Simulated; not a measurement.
# Collinear magnetic orders of KMnF3, part 2 of 2

A self-consistent run ends on one state, which hangs on the start. Several orders of KMnF3 are therefore started and their energies compared.

Plane-wave spin-polarised DFT; first run at PBE with U = 4 eV on Mn d; each input names its own settings.

So far, largest site moment (μB): step 2 (run 1 (ferro +)) 4.22; step 3 (start 2: antiferro q=(0,1/2,1/2) +−) 4.20; step 4 (start 3: antiferro q=(1/2,1/2,1/2) +−) 4.20; step 5 (order 4, typed as antiferro q=(0,0,1/2) +−) 4.21.

## 6. Start 5: antiferro q=(0,1/2,1/2) +−

Level of this step: PBE with U = 4 eV on Mn d; plane-wave spin-polarised DFT, collinear, PAW, self-consistent single point; PAW set soft_1.

The same order again, its shells started from the orbital state of the lowest run.

input.yaml reads:

```yaml
crystal:
  lattice:
    - [4.1893, 0.0, 0.0]
    - [0.0, 8.3786, 0.0]
    - [0.0, 4.1893, 4.1893]
  atoms:
    - { symbol: K, position: [0.5, 0.0, 0.5] }
    - { symbol: K, position: [0.5, 0.5, 0.5] }
    - { symbol: Mn, position: [0.0, 0.0, 0.0], spin: 4.5 }
    - { symbol: Mn, position: [0.0, 0.5, 0.0], spin: -4.5 }
    - { symbol: F, position: [0.5, 0.0, 0.0] }
    - { symbol: F, position: [0.5, 0.5, 0.0] }
    - { symbol: F, position: [0.0, 0.25, 0.0] }
    - { symbol: F, position: [0.0, 0.75, 0.0] }
    - { symbol: F, position: [0.0, 0.75, 0.5] }
    - { symbol: F, position: [0.0, 0.25, 0.5] }
magnetization:
  spin_polarized: true
kpoints:
  mp_grid: { grid: [6, 3, 6] }
hamiltonian:
  xc: pbe
  hubbard:
    occupation_matrices:
      a1_more:
        matrix:
          - [0.9938, 0.0, 0.0, 0.0, 0.0]
          - [0.0, 0.998, 0.0, 0.0, 0.0]
          - [0.0, 0.0, 0.998, 0.0, 0.0]
          - [0.0, 0.0, 0.0, 0.9938, 0.0]
          - [0.0, 0.0, 0.0, 0.0, 0.998]
      a1_less:
        matrix:
          - [0.0786, 0.0, 0.0, 0.0, 0.0]
          - [0.0, 0.0268, 0.0, 0.0, 0.0]
          - [0.0, 0.0, 0.0268, 0.0, 0.0]
          - [0.0, 0.0, 0.0, 0.0786, 0.0]
          - [0.0, 0.0, 0.0, 0.0, 0.0268]
    sites:
      - { site: 2, l: d, u_eff: 4.0, starting_ns: [{ spin: up, occupation_matrix: a1_more }, { spin: down, occupation_matrix: a1_less }] }
      - { site: 3, l: d, u_eff: 4.0, starting_ns: [{ spin: up, occupation_matrix: a1_less }, { spin: down, occupation_matrix: a1_more }] }
    projectors: ortho-atomic
  pseudopotentials: { kind: paw, paw: { folder: soft_1 } }
scf:
  occupations: { method: fermi_dirac, width: 0.05 }
  lower_state_search: "off"
checkpoint:
  write: ground.run
  compress: false
  write_wavefunctions: false
  write_every: 100000
```

On the command line:

```console
dft run input.yaml --threads 4 --pin off --max-ram 8192MiB --backend cpu --events-out ev --progress --plain --runs-dir out
```

Numbers of over 12 decimals in the logs are rounded to 6 here.

What it wrote:

```text
[...]
Crystal: 10 atoms, lattice volume = 147.046 Å³
Basis set: ecut = 420 eV, 2871 PW (Γ)
Bands: 60, of which v1, the nominal top of the filled ones, is band 45 counted from 1 (44 counted from 0)
Symmetry: 16 space group operations
[...]
k-points: 24 of 108
[...]
Starting moments: Σ|m| = 9 μB on 2 of 10 sites
[...]
Free energy (F): -15731.296281 eV
[...]
Internal energy: -15731.296281 eV  (E = F + TS)
E sigma→0 (E₀):  -15731.296281 eV
Fermi energy:    7.353092 eV
[...]
--- Specified on-site occupations, and those of the state reported ---
  electrons in the specified blocks: 10.4384 specified, 10.4351 found
[...]
Occupation matrices written to <dir>
[key lines of the parts left out:]
SCF converged after 13 iterations
Magnetization: 0.0000 μB (45.0000 up, 45.0000 down)
```

Run time: 1.7 s. Hardware: 4 threads of AMD EPYC 9R05 (Zen 5), shared host; peak memory 0.83 GiB.

The run ends antiferromagnetic, with moments up to 4.20 μB, 4.43 meV an atom below the first run in free energy.

It ends on the same state as the earlier run of this order.

## 7. Start 6: ferro +

The same order again, its shells started from the orbital state of the lowest run.

input.yaml reads:

```yaml
crystal:
  lattice:
    - [4.1893, 0.0, 0.0]
    - [0.0, 4.1893, 0.0]
    - [0.0, 0.0, 4.1893]
  atoms:
    - { symbol: K, position: [0.5, 0.5, 0.5] }
    - { symbol: Mn, position: [0.0, 0.0, 0.0], spin: 4.5 }
    - { symbol: F, position: [0.5, 0.0, 0.0] }
    - { symbol: F, position: [0.0, 0.5, 0.0] }
    - { symbol: F, position: [0.0, 0.0, 0.5] }
magnetization:
  spin_polarized: true
kpoints:
  mp_grid: { grid: [6, 6, 6] }
hamiltonian:
  xc: pbe
  hubbard:
    occupation_matrices:
      a1_more:
        matrix:
          - [0.9938, 0.0, 0.0, 0.0, 0.0]
          - [0.0, 0.998, 0.0, 0.0, 0.0]
          - [0.0, 0.0, 0.998, 0.0, 0.0]
          - [0.0, 0.0, 0.0, 0.9938, 0.0]
          - [0.0, 0.0, 0.0, 0.0, 0.998]
      a1_less:
        matrix:
          - [0.0786, 0.0, 0.0, 0.0, 0.0]
          - [0.0, 0.0268, 0.0, 0.0, 0.0]
          - [0.0, 0.0, 0.0268, 0.0, 0.0]
          - [0.0, 0.0, 0.0, 0.0786, 0.0]
          - [0.0, 0.0, 0.0, 0.0, 0.0268]
    sites:
      - { site: 1, l: d, u_eff: 4.0, starting_ns: [{ spin: up, occupation_matrix: a1_more }, { spin: down, occupation_matrix: a1_less }] }
    projectors: ortho-atomic
  pseudopotentials: { kind: paw, paw: { folder: soft_1 } }
scf:
  occupations: { method: fermi_dirac, width: 0.05 }
  lower_state_search: "off"
checkpoint:
  write: ground.run
  compress: false
  write_wavefunctions: false
  write_every: 100000
```

What it wrote:

```text
[...]
Crystal: 5 atoms, lattice volume = 73.523 Å³
Basis set: ecut = 420 eV, 1419 PW (Γ)
Bands: 30, of which v1, the nominal top of the filled ones, is band 23 counted from 1 (22 counted from 0)
Symmetry: 48 space group operations
[...]
k-points: 20 of 216
[...]
Starting moments: Σ|m| = 4.5 μB on 1 of 5 sites
[...]
Free energy (F): -7865.626005 eV
[...]
Internal energy: -7865.626005 eV  (E = F + TS)
E sigma→0 (E₀):  -7865.626005 eV
Fermi energy:    7.458432 eV
[...]
--- Specified on-site occupations, and those of the state reported ---
  electrons in the specified blocks: 5.2192 specified, 5.2094 found
[...]
Occupation matrices written to <dir>
[key lines of the parts left out:]
SCF converged after 12 iterations
Magnetization: 5.0000 μB (25.0000 up, 20.0000 down)
```

It took 0.63 s on 4 threads; peak memory 0.44 GiB; 2.1 s of CPU time.

The run ends ferromagnetic, with moments up to 4.22 μB.

It ends on the same state as the earlier run of this order.

## 8. Ranking

Lowest of the starts tried; no proof of the ground state. Ranking, by row:

| typed order | final state | order kept | energy over the lowest (meV an atom) | energy (meV a magnetic atom) | largest moment (μB) | net moment (μB a cell) | atoms |
| --- | --- | --- | --- | --- | --- | --- | --- |
| antiferro q=(1/2,1/2,1/2) +- | antiferromagnetic | yes | 0 | 0 | 4.198 | 0 | 10 |
| antiferro q=(0,1/2,1/2) +- | antiferromagnetic | yes | 1.94 | 9.701 | 4.204 | 0 | 10 |
| antiferro q=(0,0,1/2) +- | antiferromagnetic | yes | 4.146 | 20.73 | 4.212 | 0 | 10 |
| ferro + | ferromagnetic | yes | 6.367 | 31.84 | 4.219 | 5 | 5 |

## 9. Against a Heisenberg model

Couplings from a run on the lowest state (constrained moments), the nearest shells, then any above a tenth of the largest J:

| pair | distance (Å) | mean J (meV) | range within the shell (meV) |
| --- | --- | --- | --- |
| Mn–Mn | 4.19 | -2.92 | 0 |
| Mn–Mn | 5.92 | -0.0277 | 0 |
| Mn–Mn | 7.26 | -0.00151 | 0 |
| Mn–Mn | 8.38 | 0.0105 | 0 |
| Mn–Mn | 9.37 | 1.2e-4 | 0 |

With E = −Σ J e·e over ordered pairs, summed pair by pair out to 10.26 Å, the orders cost (meV a magnetic atom):

| typed order | self-consistent | from the couplings |
| --- | --- | --- |
| antiferro q=(1/2,1/2,1/2) +- | 0.0 | 0.0 |
| antiferro q=(0,1/2,1/2) +- | 9.7 | 11.3 |
| antiferro q=(0,0,1/2) +- | 20.7 | 22.9 |
| ferro + | 31.8 | 35.1 |

## 10. What came out

```yaml
lowest_state_found: antiferromagnetic (typed antiferro q=(1/2,1/2,1/2) +−)
largest_site_moment_in_that_state: 4.20 μB
net_moment_a_cell_in_that_state: 0 μB
next_state: antiferromagnetic, 9.70 meV a magnetic atom higher
```

Of the runs that finished, the antiferromagnetic state from the start «antiferro q=(1/2,1/2,1/2) +−» lies lowest, with moments up to 4.20 μB, 9.7 meV a magnetic atom below the next, another antiferromagnetic state. The moments on Mn change by no more than 1 % between the orders, so they keep their size. The couplings rank the orders as the self-consistent runs do; the largest miss is 3.24 meV, on an order at 31.8 meV.

What this leaves open: Only 4 distinct end states were reached, which is no proof of the ground state: further patterns and wavevectors are not in the ranking. The cell is a database entry; whether it is the phase that this substance takes at low temperature was not checked, so the results belong to this structure alone. The program's own search for lower states was off in the run that this rests on.

[Logs and program files are shortened in this print: banners, set-up blocks, solver, clock and traceback lines can be left out without a mark of their own.]

[Logs are printed without paths, hosts, clocks, repeated set-up lines and the standing remarks that a program may print on its own settings, such as how far it seeks lower states.]

[Hosts, paths, dates, database ids (printed as entryN), source tags and the programs' standing remarks are cut or masked in the printed files.]

[Where a cell is said to come from a database of computed structures, the database is the Materials Project.]
